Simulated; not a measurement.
# The vacancy V_O (site 2) in Li5SbO5 (C2/m) at charge −1

One charge state (−1) of a vacancy in Li5SbO5 (C2/m), run in a cell of 88 host atoms with 1 O taken out.

Main program and level: unnamed code; plane-wave PAW DFT, PBEsol; relaxation and single points of a defect supercell at fixed charge in a uniform background.

## 1. The structure

The cell holds 87 atoms: 40 Li, 8 Sb and 39 O. Its edges and angles: a = 10.478 Å, b = 10.478 Å, c = 11.601 Å, α = 107.4°, β = 107.4°, γ = 45.2°. It derives from Li5SbO5 (space group C2/m). Nearest the centre at fractional (0.421, 0.421, 0.341): Li5 at 1.96 Å, Sb82 at 1.98 Å, Li3 at 2.07 Å, Li44 at 2.07 Å, Li22 at 2.07 Å, Li67 at 2.12 Å, O72 at 2.77 Å, O21 at 2.82 Å. The cell carries charge −1.

The host's dielectric constants go in as inputs: (3.28, 3.42, 3.24) for the electrons alone, principal values (10.17, 11.71, 14.19) with the ions, from a response run on this crystal (DFPT, PBEsol) at that run's own cell.

The cell's shortest repeat is 8.1 Å.

The run is spin-polarised, with the moment locked to 1 μB.

## 2. Relaxation, PBEsol

Each atom starts 0.05 Å or so off its site in a random direction: a symmetric start keeps its symmetry, and would miss off-centre moves and Jahn–Teller distortions. Forces are taken at one point at (¼, ¼, ¼). The cell holds 1 electron more than the neutral one, with a uniform background that keeps it neutral on the whole. The electron count is odd, so at least one spin is unpaired; this run locks the moment at 1 μB.

The input, qm1_M1.relax/input.yaml:

```yaml
crystal:
  lattice:
    - [9.67252098, -4.02857631, -0.00426999]
    - [9.67252098, 4.02857631, -0.00426999]
    - [-3.76185093, 0.0, 10.97365032]
  atoms:
    - { symbol: Li, position: [0.14416166, 0.14416166, 0.32854629] }
    - { symbol: Li, position: [0.0, 0.0, 0.25] }
    - { symbol: Li, position: [0.34427385, 0.34427385, 0.43001391] }
    - { symbol: Li, position: [0.15572615, 0.15572615, 0.06998609] }
    - { symbol: Li, position: [0.35583834, 0.35583834, 0.17145371] }
    - { symbol: Sb, position: [0.0, 0.0, 0.0] }
    - { symbol: O, position: [0.07251339, 0.07251339, 0.41288109] }
    - { symbol: O, position: [0.25, 0.25, 0.0] }
    - { symbol: O, position: [0.07895528, 0.07895528, 0.15926924] }
    - { symbol: O, position: [0.42748661, 0.42748661, 0.08711891] }
    - { symbol: Li, position: [0.14416166, 0.14416166, 0.82854629] }
    - { symbol: Li, position: [0.0, 0.0, 0.75] }
    - { symbol: Li, position: [0.34427385, 0.34427385, 0.93001391] }
    - { symbol: Li, position: [0.15572615, 0.15572615, 0.56998609] }
    - { symbol: Li, position: [0.35583834, 0.35583834, 0.67145371] }
    - { symbol: Sb, position: [0.0, 0.0, 0.5] }
    - { symbol: O, position: [0.07251339, 0.07251339, 0.91288109] }
    - { symbol: O, position: [0.25, 0.25, 0.5] }
    - { symbol: O, position: [0.42104472, 0.42104472, 0.84073076] }
    - { symbol: O, position: [0.07895528, 0.07895528, 0.65926924] }
    - { symbol: O, position: [0.42748661, 0.42748661, 0.58711891] }
    - { symbol: Li, position: [0.14416166, 0.64416166, 0.32854629] }
    - { symbol: Li, position: [0.0, 0.5, 0.25] }
    - { symbol: Li, position: [0.34427385, 0.84427385, 0.43001391] }
    - { symbol: Li, position: [0.15572615, 0.65572615, 0.06998609] }
    - { symbol: Li, position: [0.35583834, 0.85583834, 0.17145371] }
    - { symbol: Sb, position: [0.0, 0.5, 0.0] }
    - { symbol: O, position: [0.07251339, 0.57251339, 0.41288109] }
    - { symbol: O, position: [0.25, 0.75, 0.0] }
    - { symbol: O, position: [0.42104472, 0.92104472, 0.34073076] }
    - { symbol: O, position: [0.07895528, 0.57895528, 0.15926924] }
    - { symbol: O, position: [0.42748661, 0.92748661, 0.08711891] }
    - { symbol: Li, position: [0.14416166, 0.64416166, 0.82854629] }
    - { symbol: Li, position: [0.0, 0.5, 0.75] }
    - { symbol: Li, position: [0.34427385, 0.84427385, 0.93001391] }
    - { symbol: Li, position: [0.15572615, 0.65572615, 0.56998609] }
    - { symbol: Li, position: [0.35583834, 0.85583834, 0.67145371] }
    - { symbol: Sb, position: [0.0, 0.5, 0.5] }
    - { symbol: O, position: [0.07251339, 0.57251339, 0.91288109] }
    - { symbol: O, position: [0.25, 0.75, 0.5] }
    - { symbol: O, position: [0.42104472, 0.92104472, 0.84073076] }
    - { symbol: O, position: [0.07895528, 0.57895528, 0.65926924] }
    - { symbol: O, position: [0.42748661, 0.92748661, 0.58711891] }
    - { symbol: Li, position: [0.64416166, 0.14416166, 0.32854629] }
    - { symbol: Li, position: [0.5, 0.0, 0.25] }
    - { symbol: Li, position: [0.84427385, 0.34427385, 0.43001391] }
    - { symbol: Li, position: [0.65572615, 0.15572615, 0.06998609] }
    - { symbol: Li, position: [0.85583834, 0.35583834, 0.17145371] }
    - { symbol: Sb, position: [0.5, 0.0, 0.0] }
    - { symbol: O, position: [0.57251339, 0.07251339, 0.41288109] }
    - { symbol: O, position: [0.75, 0.25, 0.0] }
    - { symbol: O, position: [0.92104472, 0.42104472, 0.34073076] }
    - { symbol: O, position: [0.57895528, 0.07895528, 0.15926924] }
    - { symbol: O, position: [0.92748661, 0.42748661, 0.08711891] }
    - { symbol: Li, position: [0.64416166, 0.14416166, 0.82854629] }
    - { symbol: Li, position: [0.5, 0.0, 0.75] }
    - { symbol: Li, position: [0.84427385, 0.34427385, 0.93001391] }
    - { symbol: Li, position: [0.65572615, 0.15572615, 0.56998609] }
    - { symbol: Li, position: [0.85583834, 0.35583834, 0.67145371] }
    - { symbol: Sb, position: [0.5, 0.0, 0.5] }
    - { symbol: O, position: [0.57251339, 0.07251339, 0.91288109] }
    - { symbol: O, position: [0.75, 0.25, 0.5] }
    - { symbol: O, position: [0.92104472, 0.42104472, 0.84073076] }
    - { symbol: O, position: [0.57895528, 0.07895528, 0.65926924] }
    - { symbol: O, position: [0.92748661, 0.42748661, 0.58711891] }
    - { symbol: Li, position: [0.64416166, 0.64416166, 0.32854629] }
    - { symbol: Li, position: [0.5, 0.5, 0.25] }
    - { symbol: Li, position: [0.84427385, 0.84427385, 0.43001391] }
    - { symbol: Li, position: [0.65572615, 0.65572615, 0.06998609] }
    - { symbol: Li, position: [0.85583834, 0.85583834, 0.17145371] }
    - { symbol: Sb, position: [0.5, 0.5, 0.0] }
    - { symbol: O, position: [0.57251339, 0.57251339, 0.41288109] }
    - { symbol: O, position: [0.75, 0.75, 0.0] }
    - { symbol: O, position: [0.92104472, 0.92104472, 0.34073076] }
    - { symbol: O, position: [0.57895528, 0.57895528, 0.15926924] }
    - { symbol: O, position: [0.92748661, 0.92748661, 0.08711891] }
    - { symbol: Li, position: [0.64416166, 0.64416166, 0.82854629] }
    - { symbol: Li, position: [0.5, 0.5, 0.75] }
    - { symbol: Li, position: [0.84427385, 0.84427385, 0.93001391] }
    - { symbol: Li, position: [0.65572615, 0.65572615, 0.56998609] }
    - { symbol: Li, position: [0.85583834, 0.85583834, 0.67145371] }
    - { symbol: Sb, position: [0.5, 0.5, 0.5] }
    - { symbol: O, position: [0.57251339, 0.57251339, 0.91288109] }
    - { symbol: O, position: [0.75, 0.75, 0.5] }
    - { symbol: O, position: [0.92104472, 0.92104472, 0.84073076] }
    - { symbol: O, position: [0.57895528, 0.57895528, 0.65926924] }
    - { symbol: O, position: [0.92748661, 0.92748661, 0.58711891] }
  host:
    repeats: [2, 2, 2]
    atoms:
      - { symbol: Li, position: [0.28832333, 0.28832333, 0.65709259] }
      - { symbol: Li, position: [0.0, 0.0, 0.5] }
      # ... 9 more atoms of the perfect host
total_charge: -1
basis:
  ecutwfc: 420
  xc_grid: 2
hamiltonian:
  xc: pbesol
kpoints:
  mp_grid: { grid: [1, 1, 1], shift: [0.25, 0.25, 0.25] }
magnetization:
  spin_polarized: true
  initial_magnetization: 1
  spin_locking: { lock_magnetization: hard }
scf:
  occupations: { method: fixed }
  max_iter: 80
output:
  forces: true
  charged_corrections:
    epsilon: [3.28, 3.42, 3.24]
    static_epsilon: [[14.06, 0.0, 0.71], [0.0, 11.71, 0.0], [0.71, 0.0, 10.3]]
    defect_position: [0.421045, 0.421045, 0.340731]
relax:
  f_tol: 0.02
  max_steps: 80
  random_displacement: { amplitude: 0.05, seed: 5950 }
checkpoint:
  write: "../qm1_M1.relax.run"
  compress: false
  write_wavefunctions: true
  write_every: 100000
```

The run is started by

```console
dft run input.yaml --threads 4 --pin off --max-ram 7536MiB --backend cpu --events-out ev --progress --plain --runs-dir out
```

Numbers of over 12 decimals in the logs are rounded to 6 here.

The log of the run:

```text
[... repeated set-up lines and file paths are left out, and long positions are rounded to six places ...]
Engine: dft, x86_64-unknown-linux-gnu
Pseudopotentials: kind: paw
Pseudopotential: Li, paw, valence charge 3, recommended cutoff 420 eV (normal), Li.paw
Pseudopotential: Sb, paw, valence charge 15, recommended cutoff 420 eV (normal), Sb.paw
Pseudopotential: O, paw, valence charge 6, recommended cutoff 420 eV (normal), O.paw
Functional definition: PBEsol
  exchange = pbesol_x
  correlation = pbesol_c
Crystal: 87 atoms, lattice volume = 855.080 Å³
Basis set: ecut = 420 eV, 16739 PW (Γ), exchange–correlation on 144×144×160 points (8 copies of the dense FFT grid, shifted against one another)
Bands: 325, of which v1, the nominal top of the filled ones, is band 238 counted from 1 (237 counted from 0)
Symmetry: 1 space group operations
k-points: 1
Non-local potential: Li, projectors of the file, l = 0: 3, l = 1: 2, l = 2: 1
Non-local potential: Sb, projectors of the file, l = 0: 2, l = 1: 2, l = 2: 2, l = 3: 2
Non-local potential: O, projectors of the file, l = 0: 2, l = 1: 2, l = 2: 1
PAW form: soft (Blöchl's): semilocal exchange-correlation on the pseudo side does not see the compensation charge
PAW frozen core: Sb, regenerated for the run's functional, and the local potential with it (the file was generated under x = pbe(κ = 0.804, μ = 0.219515), c = pbe(β = 0.066725))
PAW frozen core: O, regenerated for the run's functional, and the local potential with it (the file was generated under x = pbe(κ = 0.804, μ = 0.219515), c = pbe(β = 0.066725))
PAW one-centre angular grid: Li, 110 points (default); XC on 64 Gauss nodes
PAW one-centre angular grid: Sb, 590 points (default); XC on 64 Gauss nodes
PAW one-centre angular grid: O, 110 points (default); XC on 64 Gauss nodes
Initial density: superposition of atomic densities (chi_scale 0.1, normalization cell, long waves kept (reshape's long-wave potential 0.39 eV rms))
Starting moments: Σ|m| = 1 μB on 87 of 87 sites
Initial wavefunctions: pseudopotential atomic-orbital guess
Functional: x = pbesol(κ = 0.804, μ = 0.123457), c = pbesol(β = 0.046)
SCF iter   1: F=—  HF=-81328.437833 eV  |F-HF|=—  |Δ(HF+E_count)|=         —  Δρ=3.65e-2 (↑3.52e-2 ↓3.65e-2)  dr2=5.38e1  dr2_m=4.06e-2  M=1.000 μB ∫|m|=1.024 μB  β_m=0.30  ethr=3.10e-3  ⟨swp⟩=4.0  Hψ=2064  notcnv=0  defer=166
preconditioner: auto → Resta (q_TF=auto, 2.474 Å⁻¹)  ε∞=3.1  [insulator: Δε(μ)=0.785 eV  Ē_g=15.493 eV  n_scr=210 (ndim 8)  ℏωp=22.5 eV  f_vac=0.000  ε∞_Penn≈3.1]
spin=Collinear: Resta preconditioning applied to the charge; magnetization (m = ρ↑ − ρ↓) channel mixes plain (no charge-response kernel on spin).
SCF iter   2: F=—  HF=-81318.302791 eV  |F-HF|=—  |Δ(HF+E_count)|=    1.01e1  Δρ=2.44e-2 (↑2.31e-2 ↓2.44e-2)  dr2=2.10e1  dr2_m=1.46e-2  M=1.000 μB ∫|m|=1.029 μB  β_m=0.52  ethr=3.10e-3  ⟨swp⟩=2.0  Hψ=836  notcnv=0  defer=166
SCF iter   3: F=—  HF=-81312.709948 eV  |F-HF|=—  |Δ(HF+E_count)|=    5.59e0  Δρ=7.90e-3 (↑7.70e-3 ↓7.90e-3)  dr2=2.65e0  dr2_m=7.54e-3  M=1.000 μB ∫|m|=1.059 μB  β_m=0.54  ethr=3.10e-3  ⟨swp⟩=2.0  Hψ=999  notcnv=0  defer=167
SCF iter   4: F=—  HF=-81312.241927 eV  |F-HF|=—  |Δ(HF+E_count)|=   4.68e-1  Δρ=2.74e-3 (↑2.68e-3 ↓2.74e-3)  dr2=3.68e-1  dr2_m=8.49e-4  M=1.000 μB ∫|m|=1.068 μB  β_m=0.64  ethr=5.58e-4  ⟨swp⟩=2.0  Hψ=706  notcnv=0  defer=170
SCF iter   5: F=—  HF=-81312.246904 eV  |F-HF|=—  |Δ(HF+E_count)|=   4.98e-3  Δρ=1.30e-3 (↑1.30e-3 ↓1.29e-3)  dr2=6.97e-2  dr2_m=5.51e-5  M=1.000 μB ∫|m|=1.074 μB  β_m=0.68  ethr=7.75e-5  ⟨swp⟩=2.0  Hψ=884  notcnv=0  defer=171
SCF iter   6: F=—  HF=-81312.259481 eV  |F-HF|=—  |Δ(HF+E_count)|=   1.26e-2  Δρ=5.56e-4 (↑5.51e-4 ↓5.56e-4)  dr2=1.21e-2  dr2_m=1.89e-5  M=1.000 μB ∫|m|=1.076 μB  β_m=0.72  ethr=1.47e-5  ⟨swp⟩=2.0  Hψ=789  notcnv=0  defer=171
SCF iter   7: F=—  HF=-81312.264866 eV  |F-HF|=—  |Δ(HF+E_count)|=   5.39e-3  Δρ=3.23e-4 (↑3.22e-4 ↓3.23e-4)  dr2=3.44e-3  dr2_m=1.39e-6  M=1.000 μB ∫|m|=1.077 μB  β_m=0.67  ethr=2.54e-6  ⟨swp⟩=2.0  Hψ=785  notcnv=0  defer=171
SCF iter   8: F=—  HF=-81312.264818 eV  |F-HF|=—  |Δ(HF+E_count)|=   4.81e-5  Δρ=1.13e-4 (↑1.13e-4 ↓1.09e-4)  dr2=4.10e-4  dr2_m=1.38e-6  M=1.000 μB ∫|m|=1.077 μB  β_m=0.73  ethr=7.24e-7  ⟨swp⟩=2.0  Hψ=951  notcnv=0  defer=171
SCF iter   9: F=—  HF=-81312.265149 eV  |F-HF|=—  |Δ(HF+E_count)|=   3.31e-4  Δρ=3.59e-5 (↑3.59e-5 ↓3.55e-5)  dr2=4.32e-5  dr2_m=1.12e-7  M=1.000 μB ∫|m|=1.077 μB  β_m=0.75  ethr=8.64e-8  ⟨swp⟩=2.0  Hψ=775  notcnv=0  defer=171
SCF iter  10: F=—  HF=-81312.265178 eV  |F-HF|=—  |Δ(HF+E_count)|=   2.83e-5  Δρ=2.73e-5 (↑2.73e-5 ↓2.73e-5)  dr2=2.15e-5  dr2_m=4.31e-8  M=1.000 μB ∫|m|=1.077 μB  β_m=0.64  ethr=2.11e-9  ⟨swp⟩=4.0  Hψ=1665  notcnv=0
SCF iter  11: F=-81312.265178 eV  HF=-81312.265177 eV  |F-HF|=8.75e-7  |Δ(HF+E_count)|=   9.63e-7  Δρ=6.19e-6 (↑6.09e-6 ↓6.19e-6)  dr2=1.34e-6  dr2_m=7.48e-9  M=1.000 μB ∫|m|=1.077 μB  ethr=2.11e-9  ⟨swp⟩=2.0  Hψ=1560  notcnv=0
SCF 1 converged in 11 iterations: F = -81312.265178 eV  dr2 = 1.34e-6
  greatest PAW one-centre occupation: 1.000 electrons in one spin orbital (limit 2), on the Li atom at site 57 (counted from 0), in its partial waves of l = 0
[...]
relax step   8: F+E_penalty+E_count = -81314.57820588 eV  Δ(F+E_penalty+E_count) = -1.095e-2 eV  max|allowed force component| = 4.834e-2 eV/Å  Δτ_max = 0.1000 Å  (9 SCF iters, accepted)
relax step   9: F+E_penalty+E_count = -81314.54128219 eV  Δ(F+E_penalty+E_count) = +3.692e-2 eV  max|allowed force component| = 3.277e-1 eV/Å  Δτ_max = 0.0811 Å  (7 SCF iters, dr2 threshold 8.03e-7 eV, rejected (line search))
relax step  10: F+E_penalty+E_count = -81314.58252776 eV  Δ(F+E_penalty+E_count) = -4.322e-3 eV  max|allowed force component| = 1.618e-2 eV/Å  Δτ_max = 0.0405 Å  (9 SCF iters, accepted)
relax step  11: F+E_penalty+E_count = -81314.58358667 eV  Δ(F+E_penalty+E_count) = -1.059e-3 eV  max|allowed force component| = 2.331e-2 eV/Å  Δτ_max = 0.0393 Å  (7 SCF iters, accepted)
relax step  12: F+E_penalty+E_count = -81314.58067122 eV  Δ(F+E_penalty+E_count) = +2.915e-3 eV  max|allowed force component| = 1.009e-1 eV/Å  Δτ_max = 0.0298 Å  (8 SCF iters, rejected (line search))
[...]
relax step  13: F+E_penalty+E_count = -81314.58444742 eV  Δ(F+E_penalty+E_count) = -8.608e-4 eV  max|allowed force component| = 8.464e-3 eV/Å  Δτ_max = 0.0149 Å  (7 SCF iters, accepted)
NSCF: frozen V_eff on 1 k-points
the band table was solved once a step of the walk had ended and its energy, with any forces and stress, was formed, with the checks that follow a solve (3092 applications of the Hamiltonian). They found nothing against the state; [...]
SCF converged after 7 iterations
Stability checked in part: among states of this total moment the steps that led to this state did not find it unstable. No probe was made; neither looks for a lower state of another moment (fixed_total_moment; see scf.lower_state_search)
Magnetization: 1.0000 μB (238.0000 up, 237.0000 down)
Absolute magnetization: 1.0609 μB (∫|ρ↑−ρ↓|, with the PAW one-centre terms)
Spin contamination: 0.0005 ħ² per cell (⟨S²⟩ above its minimum at these occupations)
Per-site moments (μB) at R_I (Å): [(0.00040911, 0.787389), (0.000175693, 0.797517), (0.000568953, 0.792311), [... 84 left out ...]
Free energy (F): -81314.584447 eV
Harris-Foulkes:  -81314.584447 eV  (|F-HF|=4.95e-9)
Internal energy: -81314.584447 eV  (E = F + TS)
E sigma→0 (E₀):  -81314.584447 eV
Fermi energy:    8.151334 (↑ 8.151334, ↓ 6.155169) eV
--- Per-component energies (eV) ---
  E_band       = -5072.151597
  E_kinetic    = 9471.172028
  E_local      = -35843.130806  (includes V_loc(G=0)·N_el)
  E_nonlocal   = 3545.022440
  E_hartree    = 14362.227362
  E_xc         = -4419.389957
  E_vxc        = -5043.780114  (∫ρ·V_xc dr)
  E_paw        = -42793.117577  (= ΣΔE_a)
  E_vpaw       = -5925.987164  (= ΣTr[D̂ρ^β])
  E_aug_tail   = 0.095935  (compensation charges beyond the density's cutoff)
  E_ewald      = -25641.494957
  E_core_change = 4.031085  (= ΣΔE_core)
  E_smearing   = -0.000000  (= −TS)
  E_closure    = 0.000000  (closes the sum)
  E_deformation_potential = -16.365089  (in the stress; not in F)
  Σ components = -81314.584447   (vs F -81314.584447, Δ=0.00e0)
--- Forces (eV/Å), atoms counted from 1 ---
  atom   1  Li     0.00094665     0.00231053     0.00193834
  atom   2  Li    -0.00251968     0.00226964     0.00066898
  atom   3  Li    -0.00122033    -0.00304125     0.00356997
  [... 1 atom left out ...]
  atom   5  Li     0.00084265    -0.00131275     0.00142979
  [... 15 atoms left out ...]
  atom  21  O      0.00174206     0.00314001    -0.00330677
  atom  22  Li    -0.00078453     0.00053817    -0.00369668
  [... 17 atoms left out ...]
  atom  40  O      0.00249363    -0.00846399    -0.00346850
  [... 3 atoms left out ...]
  atom  44  Li     0.00157381    -0.00017731    -0.00237509
  [... 17 atoms left out ...]
  atom  62  O      0.00055264     0.00548230     0.00296131
  [... 4 atoms left out ...]
  atom  67  Li    -0.00035391     0.00024055     0.00145307
  [... 4 atoms left out ...]
  atom  72  O     -0.00227753    -0.00128665     0.00349996
  [... 9 atoms left out ...]
  atom  82  Sb     0.00099082     0.00191943    -0.00235273
  [... 5 atoms left out ...]
  max |Σ_I F_I| component: 4.30e-5 eV/Å
--- Charged-cell corrections in eV (Makov–Payne, q = -1.000 e, ε = [[14.060, 0.000, 0.710], [0.000, 11.710, 0.000], [0.710, 0.000, 10.300]]) ---
  F (periodic)     = -81314.584447  (uncorrected; the corrections below are reported, never added to it)
  E_corr1          = +0.174125  (monopole, q²α_M/2ε̄L, of the cell on which ε is isotropic)
  F Makov-Payne    = -81314.410322  (F + E_corr1; no measured alignment; for a localised charge, not one spread in a band: unchecked)
  no potential alignment in this run, which stands beside a crystal: run the host's input off dft write-host-input, and read the two finished runs by dft place-levels (neither reads a slab, a wire or a sheet, whose cell leaves a vacuum)
--- Band table (eV) ---
  k-point 0 ↑: bands = ["-37.5632", "-37.5426", "-37.5058", "-37.4851", [... 317 left out ...] "17.0025", "17.0640", "17.1277", "17.3195"]
  k-point 0 ↓: bands = ["-37.5626", "-37.5419", "-37.5052", "-37.4845", [... 317 left out ...] "17.0273", "17.0881", "17.1594", "17.3399"]
--- Relaxed structure (13 steps of the walk, 10 accepted, 0 SCFs on fresh bases) ---
  F+E_penalty+E_count = -81314.58444742 eV   max|allowed force component| = 8.464e-3 eV/Å
  atoms:
    - { symbol: Li, position: [0.140759, 0.140591, 0.325900] }
    - { symbol: Li, position: [0.006852, -0.008648, 0.251062] }
    - { symbol: Li, position: [0.339688, 0.338765, 0.450306] }
    [... 1 atom left out ...]
    - { symbol: Li, position: [0.353077, 0.349500, 0.155296] }
    [... 15 atoms left out ...]
    - { symbol: O, position: [0.428920, 0.417020, 0.595421] }
    - { symbol: Li, position: [0.124299, 0.651591, 0.327385] }
    [... 17 atoms left out ...]
    - { symbol: O, position: [0.242791, 0.764131, 0.530263] }
    [... 3 atoms left out ...]
    - { symbol: Li, position: [0.669710, 0.119783, 0.332679] }
    [... 17 atoms left out ...]
    - { symbol: O, position: [0.748236, 0.240211, 0.470726] }
    [... 4 atoms left out ...]
    - { symbol: Li, position: [0.508852, 0.520141, 0.243248] }
    [... 4 atoms left out ...]
    - { symbol: O, position: [0.565669, 0.583372, 0.405095] }
    [... 9 atoms left out ...]
    - { symbol: Sb, position: [0.484057, 0.496168, 0.484853] }
    [... 5 atoms left out ...]
```

Run time: 6 min. Hardware: 4 threads of Intel Xeon Platinum 8259CL at 2.50GHz (Skylake/Cascade Lake), shared host; peak memory 3.3 GiB; 23 min of CPU time.

Relaxation path:

```csv
step,energy less that of the first step (eV),largest force component (eV/Å)
1,0.0000,2.3861
2,-1.5718,1.0972
3,-2.1533,0.2741
4,-2.1837,0.5302
5,-2.2658,0.1134
6,-2.2596,0.2124
7,-2.3021,0.0665
8,-2.3130,0.0483
9,-2.2761,0.3277
10,-2.3173,0.0162
11,-2.3184,0.0233
12,-2.3155,0.1009
13,-2.3193,0.0085
```

Relaxation steps 6, 9, 12 were tried and not accepted.

The atoms that moved most (Å, from the sites as typed, ahead of the random displacement, the mean shift of all atoms taken out):

```csv
atom,dx,dy,dz,length
O40,-0.047,0.084,0.329,0.343
O62,-0.001,-0.034,-0.324,0.326
Li67,0.306,0.044,-0.077,0.319
O73,0.036,-0.008,0.291,0.294
O84,0.073,0.000,-0.281,0.290
Li3,-0.174,-0.005,0.220,0.280
O18,-0.019,0.004,0.245,0.245
Sb82,-0.134,0.047,-0.169,0.221
```

The largest force component ends at 0.0085 eV/Å, within the tolerance of 0.02 eV/Å. The energy fell by 2.32 eV, counted from the randomly displaced start.

The atoms nearest to the centre after the run:

```csv
atom,distance (Å)
Sb82,1.770
Li5,2.136
Li22,2.210
Li44,2.268
Li3,2.330
Li67,2.424
O62,2.661
O72,2.817
```

(Part 1 of 3 ends here.)

[Logs are printed without paths, hosts, clocks, repeated set-up lines and the standing remarks that a program may print on its own settings, such as how far it seeks lower states.]

[Hosts, paths, dates, database ids (printed as entryN), source tags and the programs' standing remarks are cut or masked in the printed files.]

[A defect's name tells the site on which it was built; relaxed atoms can leave that site.]

[For some hosts the program warned that the k-mesh of the response run may be too coarse for force constants and the static dielectric constant; such warnings are not shown here.]
